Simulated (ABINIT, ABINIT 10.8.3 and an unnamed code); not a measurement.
# Li3OCl (Pm-3m): one GW calculation in two programs

Wanted: a cross-check of GW on Li3OCl (Pm-3m) between programs and kinds of potentials.

Main program and level: ABINIT 10.8.3 and the unnamed code; PBEsol and many-body steps on it, plane waves.

## 1. The starting structure

The structure is cubic, space group Pm-3m (No. 221). The conventional cell has a = 3.908 Å, b = 3.908 Å, c = 3.908 Å, α = 90.00°, β = 90.00°, γ = 90.00°. Li has 2 O at 1.95 Å and 8 Li at 2.76 Å and 4 Cl at 2.76 Å nearest. Nearest to Cl lie 12 Li at 2.76 Å. Nearest to O lie 6 Li at 1.95 Å. Farther neighbours and most contacts between anions are not listed.

The cell and positions are those that the Materials Project relaxed with its own functionals (PBE, PBE+U or r2SCAN), kept fixed.

## 2. Empty states on the mesh, 4×4×4 mesh, 154 bands

This step: ABINIT 10.8.3; DFT, PBEsol, plane waves, norm-conserving pseudopotentials.

The sums over transitions need many empty states on a uniform mesh; this step solves for them.

Input file run.abi:

```
acell 3*1.0 Angstrom
rprim 
  3.908337000000 0.000000000000 0.000000000000
  0.000000000000 3.908337000000 0.000000000000
  0.000000000000 0.000000000000 3.908337000000
ntypat 3
znucl 3 17 8
natom 5
typat 1 1 1 2 3
xred 
  0.000000000000 0.500000000000 0.500000000000
  0.500000000000 0.000000000000 0.500000000000
  0.500000000000 0.500000000000 0.000000000000
  0.000000000000 0.000000000000 0.000000000000
  0.500000000000 0.500000000000 0.500000000000
pp_dirpath "pseudos"
pseudos "Li.upf, Cl.upf, O.upf"
ecut 36
ngkpt 4 4 4
nshiftk 1
shiftk 0 0 0
kptopt 1
chksymbreak 0
irdden 1
istwfk *1
nband 154
prtvol 0
optdriver 6
gwr_task "HDIAGO"
paral_kgb 0
occopt 1
indata_prefix "in"
outdata_prefix "out"
tmpdata_prefix "tmp"
```

Started as:

```sh
$ OMP_NUM_THREADS=1 mpirun -n 4 abinit run.abi > log
```

The program printed:

```text
.Version 10.8.3 of ABINIT. v10.8.2 released Aug 2026.

 Symmetries : space group Pm -3 m (#221); Bravais cP (primitive cubic)
[... echo of the input left out ...]
== DATASET  1 ==================================================================
-   mpi_nproc: 4, omp_nthreads: 1 (-1 if OMP is not activated)

--- !DatasetInfo
iteration_state: {dtset: 1, }
dimensions: {natom: 5, nkpt: 10, mband: 154, nsppol: 1, nspinor: 1, nspden: 1, mpw: 4224, }
cutoff_energies: {ecut:  36.0, pawecutdg:  -1.0, }
[...]
Indirect band gap semiconductor
 Fundamental gap:     4.610 (eV)
   VBM:     1.281 (eV) at k: [ 5.0000E-01,  5.0000E-01,  0.0000E+00]
   CBM:     5.892 (eV) at k: [ 0.0000E+00,  0.0000E+00,  0.0000E+00]
 Direct gap:         4.712 (eV) at k: [ 5.0000E-01,  5.0000E-01,  0.0000E+00]

== END DATASET(S) ==============================================================
================================================================================

 -outvars: echo values of variables after computation  --------
           etotal      0.0000000000E+00
            nband         154
             nkpt          10
          spgroup         221
 [... the other variables as echoed above ...]

 Calculation completed.
```

It took 3 min on 4 MPI ranks of Intel Xeon Platinum 8259CL at 2.50GHz (Skylake/Cascade Lake), shared host; peak memory 4 GiB.

Numbers from this step:

| Quantity | Value |
| --- | --- |
| gap | 4.610 eV |
| k of the valence top | 0.5, 0.5, 0 |
| k of the conduction bottom | 0, 0, 0 |
| least direct gap | 4.712 eV |
| k points computed | 10 |
| lowest point of the top converged band, above the valence top | 90.9367 eV |

On this mesh the gap is 4.610 eV.

The density comes from a self-consistent run that is not shown.

## 3. Screening, 4×4×4 mesh, 66 bands, screening to 114.3 eV

The RPA dielectric matrix is built and inverted for each q.

This step: RPA screening on PBEsol, plane waves, norm-conserving pseudopotentials.

run.abi, as its differences from that of step 2:

```diff
@@ -23,10 +23,11 @@
 chksymbreak 0
-irdden 1
 istwfk *1
-nband 154
-prtvol 0
-optdriver 6
-gwr_task "HDIAGO"
-paral_kgb 0
 occopt 1
+irdwfk 1
+optdriver 3
+nband 66
+ecuteps 4.2
+inclvkb 2
+awtr 1
+symchi 1
 indata_prefix "in"
```

The program printed:

```text
.Version 10.8.3 of ABINIT. v10.8.2 released Aug 2026.

 Symmetries : space group Pm -3 m (#221); Bravais cP (primitive cubic)
[... echo of the input left out ...]
== DATASET  1 ==================================================================
-   mpi_nproc: 4, omp_nthreads: 1 (-1 if OMP is not activated)

--- !DatasetInfo
iteration_state: {dtset: 1, }
dimensions: {natom: 5, nkpt: 10, mband: 66, nsppol: 1, nspinor: 1, nspden: 1, mpw: 4224, }
cutoff_energies: {ecut:  36.0, pawecutdg:  -1.0, }
electrons: {nelect:   2.20000000E+01, charge:   0.00000000E+00, occopt:   1.00000000E+00, tsmear:   1.00000000E-02, }

 SCREENING: Calculation of the susceptibility and dielectric matrices

 Based on a program developped by R.W. Godby, V. Olevano, G. Onida, and L. Reining.
 Incorporated in ABINIT by V. Olevano, G.-M. Rignanese, and M. Torrent.
.Using double precision arithmetic ; gwpc =  8

[... cell and pseudopotentials left out ...]
--------------------------------------------------------------------------------

 ==== K-mesh for the wavefunctions ====
 Number of points in the irreducible wedge :    10
[... list of points left out ...]
 Together with 48 symmetry operations and time-reversal symmetry
 yields    64 points in the full Brillouin Zone.

 ==== Q-mesh for the screening function ====
 Number of points in the irreducible wedge :    10
[... list of points left out ...]
 Together with 48 symmetry operations and time-reversal symmetry
 yields    64 points in the full Brillouin Zone.

 setmesh: FFT mesh size selected  =    27x   27x   27
          total number of points  =        19683

 vcoul_init : cutoff-mode = AUXILIARY_FUNCTION
 q-points for optical limit:   1
     1)      0.000010    0.000020    0.000030

- screening: taking advantage of time-reversal symmetry
- Maximum band index for partially occupied states nbvw = 11
- Remaining bands to be divided among processors   nbcw = 55
- Number of bands treated by each node ~13

 Number of electrons calculated from density =   22.0000; Expected =   22.0000
 average of density, n =  0.054607
 r_s =    1.6351
 omega_plasma =   22.5414 [eV]

 calculating chi0 at frequencies [eV] :
  1    0.000000E+00    0.000000E+00
  2    0.000000E+00    2.254139E+01

--------------------------------------------------------------------------------
  q-point number  1        q = ( 0.000000, 0.000000, 0.000000) [r.l.u.]
--------------------------------------------------------------------------------
[... chi0 elements left out ...]
 For q-point:  0.000010 0.000020 0.000030
  dielectric constant =   3.0142
  dielectric constant without local fields =   3.3988

  Average fulfillment of the sum rule on Im[epsilon] for q-point    1 :     53.18  [%]
[... wings left out ...]
  q-point number  2        q = ( 0.250000, 0.000000, 0.000000) [r.l.u.]
--------------------------------------------------------------------------------
[... chi0 elements left out ...]
  Average fulfillment of the sum rule on Im[epsilon] for q-point    2 :     66.41  [%]

 [... 8 further q-points ...]
```

Elapsed: 33 s, on 4 MPI ranks; peak memory 0.84 GiB; 2.2 min of CPU time.

This step gave:

| Property | Result |
| --- | --- |
| ε∞ with local fields, on this mesh, along the program's q direction | 3.014 |
| the same without local fields | 3.399 |
| plasma frequency | 22.54 eV |
| plane waves in the screening matrix | 171 |

Local fields lower ε∞ by 11 %. On a Γ-centred mesh this coarse the value itself is usually too large, while a short band sum pulls it down.

## 4. ABINIT, norm-conserving, Godby-Needs plasmon pole

The self-energy is evaluated for the states that the input lists, and the levels follow from it, in one-shot runs by the linearised quasiparticle equation.

This step: G0W0 on PBEsol, plane waves, norm-conserving pseudopotentials.

run.abi, as its differences from that of step 3:

```diff
@@ -26,8 +26,17 @@
 irdwfk 1
-optdriver 3
+optdriver 4
 nband 66
+gwcalctyp 0
+ecutsigx 36
+symsigma 1
+nkptgw 2
+kptgw 
+  0.5000000000 0.5000000000 0.0000000000
+  0.0000000000 0.0000000000 0.0000000000
+bdgw 
+  10 13
+  9 14
 ecuteps 4.2
-inclvkb 2
-awtr 1
-symchi 1
+irdscr 1
+ppmodel 1
 indata_prefix "in"
```

The program printed:

```text
.Version 10.8.3 of ABINIT. v10.8.2 released Aug 2026.

 Symmetries : space group Pm -3 m (#221); Bravais cP (primitive cubic)
[... echo of the input left out ...]
== DATASET  1 ==================================================================
-   mpi_nproc: 4, omp_nthreads: 1 (-1 if OMP is not activated)

--- !DatasetInfo
iteration_state: {dtset: 1, }
dimensions: {natom: 5, nkpt: 10, mband: 66, nsppol: 1, nspinor: 1, nspden: 1, mpw: 4224, }
cutoff_energies: {ecut:  36.0, pawecutdg:  -1.0, }
electrons: {nelect:   2.20000000E+01, charge:   0.00000000E+00, occopt:   1.00000000E+00, tsmear:   1.00000000E-02, }

 SIGMA: Calculation of the GW corrections

 Based on a program developped by R.W. Godby, V. Olevano, G. Onida, and L. Reining.
 Incorporated in ABINIT by V. Olevano, G.-M. Rignanese, and M. Torrent.
.Using double precision arithmetic ; gwpc =  8

[... cell and pseudopotentials left out ...]
--------------------------------------------------------------------------------

 ==== K-mesh for the wavefunctions ====
 Number of points in the irreducible wedge :    10
[... list of points left out ...]
 Together with 48 symmetry operations and time-reversal symmetry
 yields    64 points in the full Brillouin Zone.

 ==== Q-mesh for screening function ====
 Number of points in the irreducible wedge :    10
[... list of points left out ...]
 Together with 48 symmetry operations and time-reversal symmetry
 yields    64 points in the full Brillouin Zone.

 vcoul_init : cutoff-mode = AUXILIARY_FUNCTION
 q-points for optical limit:   1
     1)      0.000010    0.000020    0.000030
 setmesh: FFT mesh size selected  =    40x   40x   40
          total number of points  =        64000

 Number of electrons calculated from density =   22.0000; Expected =   22.0000
 average of density, n =  0.054607
 r_s =    1.6351
 omega_plasma =   22.5414 [eV]

 === KS Band Gaps ===
  >>>> For spin  1
   Minimum direct gap =   4.7122 [eV], located at k-point      :   0.5000  0.5000  0.0000
   Fundamental gap    =   4.6105 [eV], Top of valence bands at :   0.5000  0.5000  0.0000
                                       Bottom of conduction at :   0.0000  0.0000  0.0000
 SIGMA fundamental parameters:
 PLASMON POLE MODEL  1
 number of plane-waves for SigmaX                 4139
 number of plane-waves for SigmaC and W            171
 number of plane-waves for wavefunctions          4139
 number of bands                                    66
 number of independent spin polarizations            1
 number of spinorial components                      1
 number of k-points in IBZ                          10
 number of q-points in IBZ                          10
 number of symmetry operations                      48
 number of k-points in BZ                           64
 number of q-points in BZ                           64
 number of frequencies for dSigma/dE                 9
 frequency step for dSigma/dE [eV]                0.25
 number of omega for Sigma on real axis              0
 max omega for Sigma on real axis  [eV]           0.00
 zcut for avoiding poles [eV]                     0.10

 EPSILON^-1 parameters (SCR file):
 dimension of the eps^-1 matrix on file            171
 dimension of the eps^-1 matrix used               171
 number of plane-waves for wavefunctions          4139
 number of bands                                    66
 number of q-points in IBZ                          10
 number of frequencies                               2
 number of real frequencies                          1
 number of imag frequencies                          1

 matrix elements of self-energy operator (all in [eV])

 Perturbative Calculation

--- !SelfEnergy_ee
iteration_state: {dtset: 1, }
kpoint     : [   0.500,    0.500,    0.000, ]
spin       : 1
KS_gap     :    4.712
QP_gap     :    6.854
Delta_QP_KS:    2.142
data: !SigmaeeData |
     Band     E0 <VxcDFT>   SigX SigC(E0)      Z dSigC/dE  Sig(E)    E-E0       E
       10   1.281 -18.122 -23.553   4.088   0.779  -0.283 -19.168  -1.047   0.235
       11   1.281 -18.122 -23.553   4.088   0.779  -0.283 -19.168  -1.047   0.235
       12   5.994  -8.285  -3.738  -3.258   0.850  -0.177  -7.189   1.095   7.089
       13   7.931  -9.949  -5.125  -3.274   0.843  -0.186  -8.642   1.308   9.238

--- !SelfEnergy_ee
iteration_state: {dtset: 1, }
kpoint     : [   0.000,    0.000,    0.000, ]
spin       : 1
KS_gap     :    5.114
QP_gap     :    7.289
Delta_QP_KS:    2.175
data: !SigmaeeData |
     Band     E0 <VxcDFT>   SigX SigC(E0)      Z dSigC/dE  Sig(E)    E-E0       E
        9   0.778 -17.306 -22.721   3.975   0.780  -0.282 -18.429  -1.124  -0.346
       10   0.778 -17.306 -22.721   3.975   0.780  -0.282 -18.429  -1.124  -0.346
       11   0.778 -17.306 -22.721   3.975   0.780  -0.282 -18.429  -1.124  -0.346
       12   5.892  -9.939  -5.408  -3.281   0.841  -0.189  -8.887   1.052   6.944
       13   8.154  -8.619  -3.889  -3.330   0.847  -0.181  -7.433   1.187   9.340
       14   8.154  -8.619  -3.889  -3.330   0.847  -0.181  -7.433   1.187   9.340

== END DATASET(S) ==============================================================
================================================================================

 -outvars: echo values of variables after computation  --------
           etotal      0.0000000000E+00
            nband          66
             nkpt          10
          spgroup         221
 [... the other variables as echoed above ...]

 Calculation completed.
```

The job ended after 15 s (4 MPI ranks; peak memory 0.74 GiB; 59 s of CPU time).

This step gave:

| Quantity | Value |
| --- | --- |
| G0W0 gap on the points computed | 6.709 eV |
| starting gap on the mesh | 4.610 eV |
| k of the valence top | 0.5, 0.5, 0 |
| k of the conduction bottom | 0, 0, 0 |
| Z at the valence top | 0.779 |
| Z at the conduction bottom | 0.841 |
| least direct G0W0 gap on the computed points | 6.854 eV |

The gap on the mesh goes from 4.61 eV to 6.71 eV, a correction of +2.10 eV.

## 5. Screening, 4×4×4 mesh, 66 bands, screening to 114.3 eV

This step: RPA screening on PBEsol, plane waves, norm-conserving pseudopotentials.

run.abi, as its differences from that of step 4:

```diff
@@ -26,17 +26,14 @@
 irdwfk 1
-optdriver 4
+optdriver 3
 nband 66
-gwcalctyp 0
-ecutsigx 36
-symsigma 1
-nkptgw 2
-kptgw 
-  0.5000000000 0.5000000000 0.0000000000
-  0.0000000000 0.0000000000 0.0000000000
-bdgw 
-  10 13
-  9 14
 ecuteps 4.2
-irdscr 1
-ppmodel 1
+inclvkb 2
+awtr 1
+symchi 1
+gwcalctyp 2
+nfreqre 16
+freqremax 40 eV
+nfreqim 8
+spmeth 1
+nomegasf 120
 indata_prefix "in"
```

The program printed:

```text
.Version 10.8.3 of ABINIT. v10.8.2 released Aug 2026.

 Symmetries : space group Pm -3 m (#221); Bravais cP (primitive cubic)
[... echo of the input left out ...]
== DATASET  1 ==================================================================
-   mpi_nproc: 4, omp_nthreads: 1 (-1 if OMP is not activated)

--- !DatasetInfo
iteration_state: {dtset: 1, }
dimensions: {natom: 5, nkpt: 10, mband: 66, nsppol: 1, nspinor: 1, nspden: 1, mpw: 4224, }
cutoff_energies: {ecut:  36.0, pawecutdg:  -1.0, }
electrons: {nelect:   2.20000000E+01, charge:   0.00000000E+00, occopt:   1.00000000E+00, tsmear:   1.00000000E-02, }

 SCREENING: Calculation of the susceptibility and dielectric matrices

 Based on a program developped by R.W. Godby, V. Olevano, G. Onida, and L. Reining.
 Incorporated in ABINIT by V. Olevano, G.-M. Rignanese, and M. Torrent.
.Using double precision arithmetic ; gwpc =  8

[... cell and pseudopotentials left out ...]
--------------------------------------------------------------------------------

 ==== K-mesh for the wavefunctions ====
 Number of points in the irreducible wedge :    10
[... list of points left out ...]
 Together with 48 symmetry operations and time-reversal symmetry
 yields    64 points in the full Brillouin Zone.

 ==== Q-mesh for the screening function ====
 Number of points in the irreducible wedge :    10
[... list of points left out ...]
 Together with 48 symmetry operations and time-reversal symmetry
 yields    64 points in the full Brillouin Zone.

 setmesh: FFT mesh size selected  =    27x   27x   27
          total number of points  =        19683

 vcoul_init : cutoff-mode = AUXILIARY_FUNCTION
 q-points for optical limit:   1
     1)      0.000010    0.000020    0.000030

- screening: taking advantage of time-reversal symmetry
- Maximum band index for partially occupied states nbvw = 11
- Remaining bands to be divided among processors   nbcw = 55
- Number of bands treated by each node ~13

 Number of electrons calculated from density =   22.0000; Expected =   22.0000
 average of density, n =  0.054607
 r_s =    1.6351
 omega_plasma =   22.5414 [eV]

 calculating chi0 at frequencies [eV] :
  1    0.000000E+00    0.000000E+00
  2    2.666667E+00    0.000000E+00
  3    5.333333E+00    0.000000E+00
[...]
23    0.000000E+00    5.740899E+01
 24    0.000000E+00    8.083248E+01

--------------------------------------------------------------------------------
  q-point number  1        q = ( 0.000000, 0.000000, 0.000000) [r.l.u.]
--------------------------------------------------------------------------------
[... chi0 elements left out ...]
  [... further frequencies ...]

 No. of calculated frequencies >  15, stop printing
 For q-point:  0.000010 0.000020 0.000030
  dielectric constant =   3.0240
  dielectric constant without local fields =   3.4098

  Average fulfillment of the sum rule on Im[epsilon] for q-point    1 :     53.19  [%]
[... wings left out ...]
  q-point number  2        q = ( 0.250000, 0.000000, 0.000000) [r.l.u.]
--------------------------------------------------------------------------------
[... chi0 elements left out ...]
  [... further frequencies ...]

 No. of calculated frequencies >  15, stop printing
  Average fulfillment of the sum rule on Im[epsilon] for q-point    2 :     66.41  [%]

 [... 8 further q-points ...]
```

The job ended after 77 s (4 MPI ranks; peak memory 0.98 GiB; 5.1 min of CPU time).

Numbers from this step:

```yaml
eps_infinity_with_local_fields_on_this_mesh_along_the_program_s_q_direction: 3.024
the_same_without_local_fields: 3.410
plasma_frequency: 22.54 eV
plane_waves_in_the_screening_matrix: 171
```

(Part 1 of 2 ends here.)

[Paths, hosts, dates, memory and timing lines, banners, echoed tables and standing remarks are left out of the program output.]

[Logs are printed without paths, hosts, clocks, repeated set-up lines and the standing remarks that a program may print on its own settings, such as how far it seeks lower states.]

[Runs of the session that timed out or met a known fault of the program may be left out.]

[Hosts, paths, dates, database ids (printed as entryN), source tags and the programs' standing remarks are cut or masked in the printed files.]

[G0W0 gaps are taken among the corrected bands and points alone; a level outside them can change the order at an edge.]

[Where the unnamed code stands beside ABINIT at settings called matched, ABINIT's density can come from a denser mesh and the files from another edition; pairs whose starting gaps differed by over 0.03 eV were left out, so agreement reads better than it is.]
